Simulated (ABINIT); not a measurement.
Two runs on CdSe (F-43m).

The structure is cubic, space group F-43m (No. 216). The conventional cell has a = 6.141 Å, b = 6.141 Å, c = 6.141 Å, α = 90.00°, β = 90.00°, γ = 90.00°. Nearest to Cd lie 4 Se at 2.66 Å. Nearest to Se lie 4 Cd at 2.66 Å. Farther neighbours and most contacts between anions are not listed.

```
Cd Se
1.0
     0.00000    3.07027    3.07027
     3.07027    0.00000    3.07027
     3.07027    3.07027    0.00000
Cd Se
1 1
Direct
  0.00000 0.00000 0.00000
  0.75000 0.75000 0.75000
```

The cell and positions are those that the Materials Project relaxed with its own functionals (PBE, PBE+U or r2SCAN), kept fixed.

The first (ABINIT, G0W0 on PBE, norm-conserving files, 4×4×4 mesh, 173 bands, screening to 163.3 eV, Godby-Needs plasmon pole) moved the gap on the mesh from 0.55 eV to 1.15 eV.

Question: What gap does the second give (ABINIT, evGW0 on PBE, norm-conserving files, 4×4×4 mesh, 173 bands, screening to 163.3 eV, Godby-Needs plasmon pole, carried to self-consistency)?

1.26 eV, that is +0.10 eV from the first. Updating the levels in G widens the gap a little.

The 4×4×4 mesh is coarse for this cell, which bears on the long-range parts of exchange and screening.

The RPA ε∞ on this mesh reaches over 25; with a narrow direct gap a coarse mesh can overstate it, and the correction is then too small.

Measured cost of this study's runs, whether or not they are used above (ABINIT, PBE, CdSe, 2 atoms, cutoff 48 Ha), all on 8 MPI ranks of Intel Xeon Platinum 8259CL at 2.50GHz (Skylake/Cascade Lake), shared host:

| run | k-mesh | bands | screening cutoff | frequencies | runs | wall time |
| --- | --- | --- | --- | --- | --- | --- |
| SCF | 6×6×6 | – | – | – | 1 | 30 s |
| states at fixed density | 4×4×4 | 189 | – | – | 1 | 88 s |
| screening | 4×4×4 | 173 | 6 Ha | plasmon pole | 1 | 2.3 min |
| G0W0 self-energy | 4×4×4 | 173 | 6 Ha | plasmon pole | 1 | 12 s |
| evGW0 self-energy, one cycle | 4×4×4 | 173 | 6 Ha | plasmon pole | 3 | 4.9 to 5.2 min each |

Each time is that of one step. Some steps read the files of earlier runs, which need not all be listed here.

[Paths, hosts, dates, memory and timing lines, banners, echoed tables and standing remarks are left out of the program output.]

[Logs are printed without paths, hosts, clocks, repeated set-up lines and the standing remarks that a program may print on its own settings, such as how far it seeks lower states.]

[Runs of the session that timed out or met a known fault of the program may be left out.]

[Hosts, paths, dates, database ids (printed as entryN), source tags and the programs' standing remarks are cut or masked in the printed files.]

[G0W0 gaps are taken among the corrected bands and points alone; a level outside them can change the order at an edge.]

[Where the unnamed code stands beside ABINIT at settings called matched, ABINIT's density can come from a denser mesh and the files from another edition; pairs whose starting gaps differed by over 0.03 eV were left out, so agreement reads better than it is.]
